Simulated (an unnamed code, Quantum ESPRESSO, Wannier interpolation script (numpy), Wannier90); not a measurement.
# MnPt3: anomalous Hall and Nernst conductivities from Wannier functions, part 3 of 4

Wanted: a Wannier model of MnPt3 with spin–orbit coupling, checked against the run, and its Hall response.

Quantum ESPRESSO and Wannier90; PBE, plane waves, spinors with spin–orbit coupling; Wannier interpolation.

So far. Step 2 (The state with spin–orbit coupling): The run ends ferromagnetic, in the typed pattern.

## 9. Sums over the zone

Level of this step: Wannier interpolation of PBE plane-wave DFT on spinors with spin-orbit coupling, PseudoDojo norm-conserving fully relativistic potentials; rigid bands, intrinsic parts; majority spin along the axis (Wannier interpolation script (numpy)).

The Berry curvature peaks sharply where spin–orbit coupling splits states near the Fermi energy, so the sum is repeated on finer meshes, and a temperature smooths the occupation step.

A script takes Wannier90's subspace and gauge as they are, with no iterations of its own, and reads the exact spin matrices. Pairs of states closer than 0.02 eV are damped in the spin and orbital sums (the key broadening serves the optics alone). Meshes are rounded to multiples of the Wannier mesh, and the results are averaged over the point group, which imposes its zeros and equalities. The key l_leaves_out drops the listed p shells from the orbital operator. Vectors are given as (σ_yz, σ_zx, σ_xy). The axis is that of the majority spin, which the programs print as a positive magnetization (up less down electrons); the magnetic moment of electrons points against their spin, so papers that count along it give the other sign.

Input file berry.in:

```
seed = w
model = wannier90
reduce_mesh = true
fermi_energy = 21.71210
temperature = 300
threads = 8
electrons = 37
moments = 0.000 -0.000 3.774  -0.000 0.000 0.115  -0.000 0.000 0.115  -0.000 -0.000 0.113
meshes = 20 20 20  44 44 44  64 64 64
outer_window = 11.66 64.55
frozen_window = 11.66 24.71
l_leaves_out = 2 5 8 11  # p shells of the metals
broadening = 0.05
plane = -0.5 -0.5 -0.0  1 0 0  0 1 0
plane_points = 61
node_window = 0.2
node_mesh = 10
```

On the command line:

```sh
python berry.py berry.in
```

Log:

```text
Wannier interpolation of Berry-phase quantities

 bands 146, functions 72, k-points 64 (4 4 4), neighbours 6
 states in the outer window: 134 to 145; frozen: 44 to 48
 subspace: Omega_I = 53.5756 A^2 [...]; least singular value of the projections 1.42e-01; [...]; share on the trial orbitals 0.9919
 total spread 66.5675 A^2
   n      centre (A)                     spread (A^2)
   1    0.1831    0.5851   -0.0539     0.9484
   2   -0.6449    0.0171    0.0096     0.9643
   3    0.0249    0.0214    0.6251     0.9474
   4   -0.0022    0.0001   -0.6521     0.9699
   5   -0.6345    0.0694   -0.0201     0.9868
   6    0.6455    0.0048    0.0061     0.9647
[...]
sums are averaged over 16 operations of the point group (8 with time reversal)
 Fermi level of the model for 37 electrons at 300 K: 21.6792 eV (-33 meV from the typed one)
 model ready after 30 s

 anomalous Hall conductivity at the Fermi level (S/cm)
   mesh            T = 0: yz          zx          xy    |  T: yz          zx          xy       seconds   points summed
   20   20   20          0.0         0.0     -1152.7  |         0.0         0.0     -1329.9      38.0      8000
   44   44   44          0.0         0.0     -1400.2  |         0.0         0.0     -1401.3      32.9      8064
   64   64   64          0.0         0.0     -1197.3  |         0.0         0.0     -1320.7      99.6     25920
 mesh 20 20 20: spin Hall z:xy x:yz y:zx     796.8    -184.5     313.5; orbital    1737.7    1435.0    1729.6; Nernst   0.000   0.000  -2.246
 mesh 44 44 44: spin Hall z:xy x:yz y:zx     807.6    -266.5     322.9; orbital    1767.8    1466.3    1726.4; Nernst   0.000   0.000  -1.567
 mesh 64 64 64: spin Hall z:xy x:yz y:zx     802.6    -253.5     330.9; orbital    1764.2    1457.0    1733.0; Nernst   0.000   0.000  -2.662
 largest part removed by the averaging on the shifted mesh 20 20 20 (noise of model and mesh): ahc 14, shc 59, ohc 59

 at the Fermi level, T = 300 K: states below 37.000, density of states 3.335 /eV a cell
 anomalous Nernst conductivity yz zx xy (A/(m K)):     0.000     0.000    -2.662
 plasma energies xx yy zz (eV):    5.102    5.102    5.177
 spin moment of the model (muB):    0.000    0.000    4.189
 orbital moment about the atoms (muB):   0.0000   0.0000   0.0446
 spin Hall conductivity ((hbar/e) S/cm); rows current, columns field
   x         0.0        0.0        0.0
             0.0        0.0     -253.5
             0.0     -330.9        0.0
   y         0.0        0.0      253.5
             0.0        0.0        0.0
           330.9        0.0        0.0
   z         0.0      802.6        0.0
          -802.6        0.0        0.0
             0.0        0.0        0.0
 orbital (atom-centred) Hall conductivity ((hbar/e) S/cm); rows current, columns field
   x         0.0        0.0        0.0
             0.0        0.0     1457.0
             0.0    -1733.0        0.0
   y         0.0        0.0    -1457.0
             0.0        0.0        0.0
          1733.0        0.0        0.0
   z         0.0     1764.2        0.0
         -1764.2        0.0        0.0
             0.0        0.0        0.0
[...]
curvature map on 61 x 61 points: largest |Omega| x y z (A^2)      105.3      104.3      445.7

 touching points of neighbouring bands within 0.2 eV: 34 found (53 s; the search isn't exhaustive)
    k (fractional)              lower band  E-EF (eV)  Chern number
   0.0285   0.0285   0.2214       35      -0.107       +1
  -0.0078  -0.0165  -0.0002       30       0.193 line or unresolved
   0.3015  -0.1585   0.0001       37       0.091 line or unresolved
   0.1721   0.3081   0.0003       37       0.022 line or unresolved
  -0.4991  -0.4996  -0.4642       38       0.048       -1
  -0.3590  -0.3576  -0.4840       37       0.042       +1
   0.4164  -0.4986  -0.4987       37       0.022 line or unresolved
  -0.4999   0.4164  -0.4971       37       0.024 line or unresolved
   0.0004  -0.0097  -0.1859       34      -0.018 line or unresolved
  -0.0737  -0.0668   0.0510       32      -0.027 line or unresolved
  -0.1188   0.0018  -0.0528       32      -0.080       +1
  -0.3572  -0.3560   0.4840       37       0.040       -1
   0.2055   0.0136   0.0000       36      -0.002 line or unresolved
   0.0223   0.2292  -0.0006       36      -0.100 line or unresolved
   0.3548   0.3532   0.4826       37       0.038       -1
  -0.3556   0.3555   0.4829       37       0.039       -1
   0.3541  -0.3552   0.4838       37       0.036       -1
   0.2021   0.0012   0.0491       35      -0.036       +1
  -0.0025   0.2019   0.0485       35      -0.036       +1
   0.4995   0.4992  -0.3985       37       0.088       -1
  -0.3546   0.3556  -0.4833       37       0.038       +1
   0.3581  -0.3587  -0.4840       37       0.040       +1
   0.3572   0.3557  -0.4837       37       0.040       +1
  -0.3834  -0.4996   0.3625       37       0.083       -1
  -0.4999  -0.3864   0.3685       37       0.086 line or unresolved
  -0.4998   0.4995  -0.4162       38       0.108       +1
  -0.2022  -0.0002   0.0484       35      -0.037       +1
   0.4997  -0.0994  -0.2016       38      -0.151       -1
   0.4996  -0.0996   0.2007       38      -0.148 line or unresolved
  -0.0997   0.4994  -0.2023       38      -0.152 line or unresolved
  -0.0024  -0.2029   0.0499       35      -0.039       +1
  -0.0998  -0.4991   0.2019       38      -0.151 line or unresolved
  -0.4989   0.0986   0.2014       38      -0.151 line or unresolved
   0.1000   0.4980   0.2020       38      -0.151 line or unresolved

 done after 294 s
```

The job ended after 4.9 min (8 threads of Arm Neoverse N1, shared host; peak memory 1 GiB).

Counting electrons on the dense mesh moves the Fermi energy by -33 meV from the typed one; the mesh and smearing of the self-consistent run and the miss of the model all enter. All sums of the script use the moved value.

The model follows the run's bands within 1.5 eV of the Fermi energy to 6.6 meV r.m.s. and 37 meV at worst, inside the 50 and 400 meV that were set as limits.

On the meshes from coarse to fine the Hall conductivity along the spin axis at 300 K reads -1330, -1401 and -1321 S/cm. The last step changes it by about 6 %.

On the meshes from coarse to fine the spin Hall component z:xy at 300 K reads 797, 808 and 803 (hbar/e) S/cm. The last step changes it by under 1 %, so at the Fermi energy the sum has settled for this model.

T = 300 K, mesh [64, 64, 64]. Anomalous Hall conductivity, xy against shift of the Fermi energy, zero at the neutral filling:

```
shift of the Fermi energy (eV)  anomalous Hall conductivity, xy (S/cm)
                         -1.50                                    1316
                         -1.40                                     705
                         -1.35                                     537
                         -1.25                                     454
                         -1.20                                     244
                         -1.10                                    -377
                         -1.00                                    -806
                         -0.95                                    -887
                         -0.85                                   -1049
                         -0.75                                   -1078
                         -0.70                                    -972
                         -0.60                                   -1200
                         -0.55                                   -1563
                         -0.45                                   -2231
                         -0.35                                   -2250
                         -0.30                                   -2277
                         -0.20                                   -2085
                         -0.10                                   -1765
                         -0.05                                   -1522
                          0.00                                   -1321
                          0.05                                   -1146
                          0.10                                    -905
                          0.20                                    -830
                          0.30                                    -812
                          0.35                                    -754
                          0.45                                    -519
                          0.55                                    -361
                          0.60                                    -292
                          0.70                                    -332
                          0.75                                    -369
                          0.85                                    -362
                          0.95                                    -352
                          1.00                                    -313
                          1.10                                    -275
                          1.20                                    -237
                          1.25                                    -133
                          1.35                                    47.3
                          1.40                                   -56.7
                          1.50                                     134
```

T = 300 K, mesh [64, 64, 64]. Spin Hall conductivity, z:xy against shift of the Fermi energy, zero at the neutral filling:

```
shift of the Fermi energy (eV)  spin Hall conductivity, z:xy ((hbar/e) S/cm)
                         -1.50                                          -151
                         -1.40                                          -151
                         -1.35                                          -221
                         -1.25                                          -272
                         -1.20                                          -195
                         -1.10                                         -83.6
                         -1.00                                          39.3
                         -0.95                                           163
                         -0.85                                           464
                         -0.75                                           484
                         -0.70                                           494
                         -0.60                                           727
                         -0.55                                           903
                         -0.45                                          1162
                         -0.35                                          1258
                         -0.30                                          1334
                         -0.20                                          1185
                         -0.10                                           972
                         -0.05                                           884
                          0.00                                           803
                          0.05                                           744
                          0.10                                           655
                          0.20                                           590
                          0.30                                           675
                          0.35                                           679
                          0.45                                           602
                          0.55                                           504
                          0.60                                           464
                          0.70                                           396
                          0.75                                           361
                          0.85                                           300
                          0.95                                           249
                          1.00                                           241
                          1.10                                           198
                          1.20                                           200
                          1.25                                           230
                          1.35                                           174
                          1.40                                          64.8
                          1.50                                           330
```

Sign(Ω) log10(1 + |Ω|/Å²), Ω along z of the filled states over k along [1.0, 0.0, 0.0] and k along [0.0, 1.0, 0.0].

Ten even steps from '_' (-1.55) to '@' (1.88), each cell a mean:
```
============__--====++================++====--__============
==========------++==++================++==++------==========
================++****================****++================
====--========++++****================****++++========--====
..::--======++++++++****============****++++++++======--::..
--::==++++++++++++++++**##++====++##**++++++++++++++====::--
====++**++++++++====**####%%####%%####**--==++++++++**++====
==++++********++++++====**%%@@@@%%**++==**++++********++====
==========++****##**==**++%%%%%%%%++**++++##****============
==============**%%####**############**####%%**==============
================++@@@@%%%%########%%%%@@@@++================
++==============++@@@@%%%%########%%%%@@@@++==============++
==============**%%####**############**####%%**==============
============****##++++**++%%%%%%%%++**==**##****============
====++********++++++==++**%%@@@@%%**====++++++********++====
====++**++++++++==--**####%%####%%####**====++++++++**++====
--::==++++++++++++++++**##++====++##**++++++++++++++++==::--
..::--======++++++++****============****++++++++======--::..
====--========++++****================****++++========--====
================++****================****++================
==========------++==++================++==++------==========
============__--====++================++====--__============
```
Columns: k along [1.0, 0.0, 0.0] from -0.5 to 0.5; rows upwards: k along [0.0, 1.0, 0.0] from -0.5 to 0.5.

Touching points found near the Fermi energy:

```csv
k1,k2,k3,lower band of the model,E - EF (eV),Chern number (0: line or unresolved)
0.0285,0.0285,0.2214,35,-0.107,1
-0.0078,-0.0165,-2.00e-4,30,0.193,0
0.3015,-0.1585,1.00e-4,37,0.091,0
0.1721,0.3081,3.00e-4,37,0.022,0
-0.4991,-0.4996,-0.4642,38,0.048,-1
-0.359,-0.3576,-0.484,37,0.042,1
0.4164,-0.4986,-0.4987,37,0.022,0
-0.4999,0.4164,-0.4971,37,0.024,0
4.00e-4,-0.0097,-0.1859,34,-0.018,0
-0.0737,-0.0668,0.051,32,-0.027,0
-0.1188,0.0018,-0.0528,32,-0.08,1
-0.3572,-0.356,0.484,37,0.04,-1
0.2055,0.0136,0,36,-0.002,0
0.0223,0.2292,-6.00e-4,36,-0.1,0
0.3548,0.3532,0.4826,37,0.038,-1
-0.3556,0.3555,0.4829,37,0.039,-1
0.3541,-0.3552,0.4838,37,0.036,-1
0.2021,0.0012,0.0491,35,-0.036,1
-0.0025,0.2019,0.0485,35,-0.036,1
0.4995,0.4992,-0.3985,37,0.088,-1
-0.3546,0.3556,-0.4833,37,0.038,1
0.3581,-0.3587,-0.484,37,0.04,1
0.3572,0.3557,-0.4837,37,0.04,1
-0.3834,-0.4996,0.3625,37,0.083,-1
-0.4999,-0.3864,0.3685,37,0.086,0
-0.4998,0.4995,-0.4162,38,0.108,1
-0.2022,-2.00e-4,0.0484,35,-0.037,1
0.4997,-0.0994,-0.2016,38,-0.151,-1
0.4996,-0.0996,0.2007,38,-0.148,0
-0.0997,0.4994,-0.2023,38,-0.152,0
-0.0024,-0.2029,0.0499,35,-0.039,1
-0.0998,-0.4991,0.2019,38,-0.151,0
-0.4989,0.0986,0.2014,38,-0.151,0
0.1,0.498,0.202,38,-0.151,0
```

(Part 3 of 4 ends here.)

[Logs and program files are shortened in this print: banners, set-up blocks, solver, clock and traceback lines can be left out without a mark of their own.]

[Logs are printed without paths, hosts, clocks, repeated set-up lines and the standing remarks that a program may print on its own settings, such as how far it seeks lower states.]

[Hosts, paths, dates, database ids (printed as entryN), source tags and the programs' standing remarks are cut or masked in the printed files.]

[Where a cell is said to come from a database of computed structures, the database is the Materials Project.]

[Lattice constants of own cells that a recipe calls measured were typed without a cited source.]

[This study's Quantum ESPRESSO runs used version 7.5.]
